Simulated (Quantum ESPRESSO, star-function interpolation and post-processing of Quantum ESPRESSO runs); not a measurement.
# Non-parabolicity of the conduction band of wurtzite ZnO from its gap and band-edge mass

Heavily doped zinc oxide is used as a transparent electrode. Its electrons fill the conduction band well above the edge, where the band-edge mass no longer describes how they respond to a field. Kane's model estimates the change from two numbers, the direct gap at Γ and the mass at the band edge.

## From two levels to a bent band

Put a Bloch function $\psi=e^{i\mathbf k\cdot\mathbf r}u_{\mathbf k}$ into the one-electron Schrödinger equation. The periodic part obeys

$$\left[\frac{p^2}{2m_0}+V+\frac{\hbar}{m_0}\mathbf k\cdot\mathbf p+\frac{\hbar^2k^2}{2m_0}\right]u_{\mathbf k}=E\,u_{\mathbf k}.$$

We keep two states at Γ: the s-like conduction state $|S\rangle$ at energy zero, and the p-like valence state $|Z\rangle$ directed along $\mathbf k$, at $-E_g$. All other bands, the splitting of the valence levels and spin–orbit coupling are dropped. The diagonal elements of $\mathbf p$ vanish because the bands are stationary at Γ. With

$$P=\frac{\hbar}{m_0}\left|\langle S|p_{\mathbf k}|Z\rangle\right|,\qquad E'=E-\frac{\hbar^2k^2}{2m_0},$$

where $p_{\mathbf k}$ is the component of $\mathbf p$ along $\mathbf k$, the secular equation is

$$E'(E'+E_g)=P^2k^2.$$

Its upper root, expanded in $k$, is

$$E'=\frac{E_g}{2}\left[\sqrt{1+\frac{4P^2k^2}{E_g^2}}-1\right]=\frac{P^2k^2}{E_g}-\frac{P^4k^4}{E_g^3}+\dots$$

Define the Kane energy $E_P=2m_0P^2/\hbar^2$. Adding back the free-electron term gives, to order $k^2$,

$$E=\frac{\hbar^2k^2}{2m_0}\left(1+\frac{E_P}{E_g}\right)=\frac{\hbar^2k^2}{2m^*},\qquad \frac{m_0}{m^*}=1+\frac{E_P}{E_g}.$$

The part of this that comes from the coupling is

$$\frac{P^2k^2}{E_g}=\frac{\hbar^2k^2}{2m^*}\left(1-\frac{m^*}{m_0}\right).$$

Only this part is squared in the $k^4$ term, so

$$E=\frac{\hbar^2k^2}{2m^*}-\alpha\left(\frac{\hbar^2k^2}{2m^*}\right)^2,\qquad \alpha=\frac{(1-m^*/m_0)^2}{E_g}.$$

For $m^*=m_0$ there is no coupling and no bending, as there should be.

For use at finite energy we replace the series by the closed form

$$E(1+\alpha E)=\frac{\hbar^2k^2}{2m^*},$$

which agrees with it through order $k^4$. This is a further approximation. Differentiating, with $v=\hbar^{-1}dE/dk$,

$$v=\frac{\hbar k}{m^*(1+2\alpha E)},\qquad m(E)=\frac{\hbar k}{v}=m^*(1+2\alpha E).$$

The density of states is $g=(k^2/\pi^2)\,dk/dE$. Divided by that of a parabola of the same edge mass at the same energy, it becomes

$$\frac{g}{g_0}=\sqrt{1+\alpha E}\,(1+2\alpha E).$$

At large $E$ the closed form tends to $E=\hbar k/\sqrt{2\alpha m^*}$, which has the constant velocity $v_\infty=1/\sqrt{2\alpha m^*}$.

## Numbers for ZnO

The gap and mass are computed in the local density approximation (LDA), at the measured cell. Starting structures of one or more of the runs came from the Crystallography Open Database. The chosen energy is the Fermi level at $1\times10^{20}\ \mathrm{cm^{-3}}$ and 300 K.

| quantity | symbol | value | unit | origin |
| --- | --- | --- | --- | --- |
| direct gap at Γ | $E_g$ | 0.7928 | eV | computed [1] |
| electron mass at the band edge | $m^*$ | 0.143 | m₀ | computed [1] |
| energy above the band edge (the Fermi level of the full bands at an electron density of 1×10²⁰ cm⁻³ and 300 K) | $E$ | 0.384 | eV | computed [2] |
| measured gap of the crystal, as context (literature experimental gap) | $E_g^{exp}$ | 3.37 | eV | measured [3] |

[1] Computed: Quantum ESPRESSO 7.5, DFT LDA, scalar-relativistic, plane waves, PseudoDojo norm-conserving pseudopotentials.

[2] Computed: star-function interpolation and post-processing of Quantum ESPRESSO runs, DFT LDA, scalar-relativistic, plane waves, PseudoDojo norm-conserving pseudopotentials.

[3] Measured: "Electronic structure of alkaline earth and post-transition metal oxides" (2009, arXiv:0908.1581); Literature value based on experiment; another listed experimental value is 3.3 eV.

Constants: $\hbar^2/2m_0$ = 3.81 eV Å²; $e$ = 1.6022×10⁻¹⁹ C; $m_0$ = 9.1094×10⁻³¹ kg.

The Kane energy follows from the mass relation:

$$E_P=\left(\frac{1}{0.143}-1\right)\times0.7928\ \mathrm{eV}=4.75\ \mathrm{eV}.$$

The crudest estimate of the bending ignores the free-electron term:

$$\alpha_0=\frac{1}{E_g}=\frac{1}{0.7928\ \mathrm{eV}}=1.26\ \mathrm{eV^{-1}}.$$

With that term treated properly,

$$\alpha=\frac{(1-0.143)^2}{0.7928\ \mathrm{eV}}=0.926\ \mathrm{eV^{-1}}.$$

At $E=0.384$ eV the velocity mass is

$$m(E)=0.143\,m_0\times(1+2\times0.926\times0.384)=0.143\,m_0\times1.711=0.245\,m_0.$$

The wave number at this energy, with $1+\alpha E=1.356$, is

$$k=\sqrt{\frac{0.384\times1.356\times0.143}{3.81}}\ \text{Å}^{-1}=0.140\ \text{Å}^{-1}.$$

The density of states is about twice the parabolic one:

$$\frac{g}{g_0}=\sqrt{1.356}\times1.711=1.164\times1.711=1.99.$$

For the limiting velocity, $\alpha$ is converted from $\mathrm{eV^{-1}}$ to $\mathrm{J^{-1}}$ by dividing by the numerical value of $e$:

$$v_\infty=\sqrt{\frac{1.6022\times10^{-19}}{2\times0.926\times0.143\times9.1094\times10^{-31}}}\ \mathrm{m/s}=8.15\times10^{5}\ \mathrm{m/s}.$$

This limit belongs to the closed form. In the secular equation itself the free-electron term survives at large $k$ and the velocity keeps rising, so $v_\infty$ is a parameter of the fit and not a speed limit for electrons in ZnO.

## Against the full bands

Both references are computed at the same LDA level. The reference $\alpha$ comes from the band energies at 0.008 and 0.03 Å$^{-1}$ from Γ, averaged over directions. The reference mass is $ne^2\tau/\sigma$ from Boltzmann transport in the full bands, with a constant relaxation time $\tau$ that cancels.

| quantity | by hand | reference | unit | hand value less reference |
| --- | --- | --- | --- | --- |
| non-parabolicity, Kane | 0.926 | 1.0 (a) | 1/eV | −0.074 (−7.4 %) |
| non-parabolicity, 1/E_g | 1.26 | 1.0 (a) | 1/eV | +0.260 (+26 %) |
| mass at the Fermi level | 0.245 | 0.263 (b) | m₀ | −0.018 (−6.8 %) |

(a) Full calculation, as in [1].

(b) Full calculation, as in [2].

The free-electron correction matters here: without it the bending comes out 26 % above the reference. With it, $\alpha$ is 7.4 % low. The reference has only two figures, so rounding alone could account for much of this miss. But the two-step procedure behind it runs some per cent low, which would make the real shortfall larger.

The mass at the Fermi level is 6.8 % low, which flatters the model, because the edge mass was put in. What the model predicts is the increase above the edge: roughly $0.10\,m_0$, against roughly $0.12\,m_0$ in the full bands. This increase is proportional to $\alpha$, so the reference $\alpha$ would supply a little under half of the missing $0.018\,m_0$.

The closed form also helps. Differentiating the secular equation without expanding it gives

$$\frac{m_0}{m(E)}=1+\frac{E_P}{E_g+2E'}.$$

At our $k$ the free-electron energy is roughly 0.07 eV, so $E'$ is roughly 0.31 eV and the mass roughly $0.23\,m_0$. The strict two-level model thus misses by about twice as much, and part of the closeness in the table is a cancellation of errors.

The sign of what remains points to the bands left out. They add curvature of their own to the two levels we kept. In the full calculation the light valence band falls away from Γ roughly a quarter faster than the two-level model gives. The two levels then move apart faster than assumed, their coupling has less effect as $k$ grows, and the conduction band bends more. The size of this effect is enough to cover the shortfall in $\alpha$. The splitting of the valence levels acts the other way, since deeper levels bend the band less. The model is also isotropic, while the real bending depends on direction.

## What this says about real ZnO

At the LDA level, then, Kane's model makes electrons at this Fermi energy about 1.7 times as heavy as at the band edge; the full bands make it about 1.8 times. Neither factor should be carried over to the crystal. The measured gap, 3.37 eV, is 4.25 times the computed one: LDA gaps are too small in general, and in ZnO the zinc 3d states also lie too high and push the valence edge up. The real $\alpha$ must be smaller by at least about the ratio of the gaps.

The next calculation should be a hybrid-functional or $GW$ band structure. It would raise the gap and the edge mass, and both changes lower $\alpha$. At the same electron density, $\hbar^2k^2/2m^*$ falls as well, so $\alpha E$ drops and the mass rises by a smaller factor above the edge. A heavier edge and a weaker increase work against each other, but the secular equation tells which wins. Its upper root gives $E_g+2E'=\sqrt{E_g^2+4P^2k^2}$, which grows with the gap at fixed $k$ and $P$. If $P$ changes little, the mass at the Fermi level therefore ends above the LDA value.

Measured cost of this study's runs, whether or not they are used above (Quantum ESPRESSO's pw.x, LDA, ZnO, 4 atoms, cutoff 84 Ry), all on 8 MPI ranks of Arm Neoverse N1, shared host:

| run | k-mesh | dense mesh | wall time |
| --- | --- | --- | --- |
| SCF | 9×9×6 | – | 26 s |
| states at fixed density | 18×18×10 | 18×18×10 | 53 s |
| bands at fixed density | – | – | 31 s |

Each time is that of one step. Some steps read the files of earlier runs, which need not all be listed here.
